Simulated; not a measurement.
**Monolayer ScCl: surface electronic structure**

The cell holds 4 atoms: 2 Cl and 2 Sc. Its edges and angles: a = 3.408 Å, b = 3.408 Å, c = 20.801 Å, α = 90.0°, β = 90.0°, γ = 120.0°. It derives from ScCl. How the cell was made: sheets cut from a layered crystal; 1 sheet.; then relaxed. Regions: L1, 1 atom (1 Cl); L2, 1 atom (1 Sc); L3, 1 atom (1 Sc); rest, 1 atom (1 Cl). Vacuum lies along c.

| Property | Result |
| --- | --- |
| method | DFT, PBEsol, plane-wave PAW, default files, scalar-relativistic (and 1 further level or step) |
| program | unnamed code |
| settings of one run | cutoff 420 eV, 12×12×1 k-mesh, Fermi-Dirac occupations, smearing width 0.02 eV, photon energies (21.2, 150, 1253.6, 1486.7, 5950) eV, gaussian fwhm 0.45 eV, lorentzian fwhm at zero 0.2 eV, sample temperature 77 K, light linear, analyser angle 30 deg from the beam (unpolarised) or the polarisation (linear), emission gaussian fwhm 0.8 eV, emission angle 30 deg from the normal, DOS method Gaussian, spectral half width 0.05 eV, supercell matrix ([1, 0, 0], [0, 1, 0], [0, 0, 1]), paw |
| cost | 5 runs, 38 s in all on 2 threads of Arm Neoverse V2, shared host (the runs of this entry) |
| notes | The program’s warnings: xc potential rough in thin density. |
| work function | 4.50 eV |
| Sc 3d centre of the filled part above −10 eV, from the plotted curve, layer 3 | -1.85 eV |

The Fermi level of monolayer ScCl lies 4.50 eV below the vacuum. At 1486.7 eV the valence spectrum has its highest listed peak within 13 eV at 5.0 eV (Cl 3p), and the deeper Sc 3p line at 28.1 eV is higher still (without the spin–orbit splitting that a measurement shows).

[Hosts, paths, dates, database ids (printed as entryN), source tags and the programs' standing remarks are cut or masked in the printed files.]

[Maps of the electrostatic potential energy from the program leave out the sawtooth potential of an applied field or a dipole correction, so their vacuum need not be flat; work functions include it.]
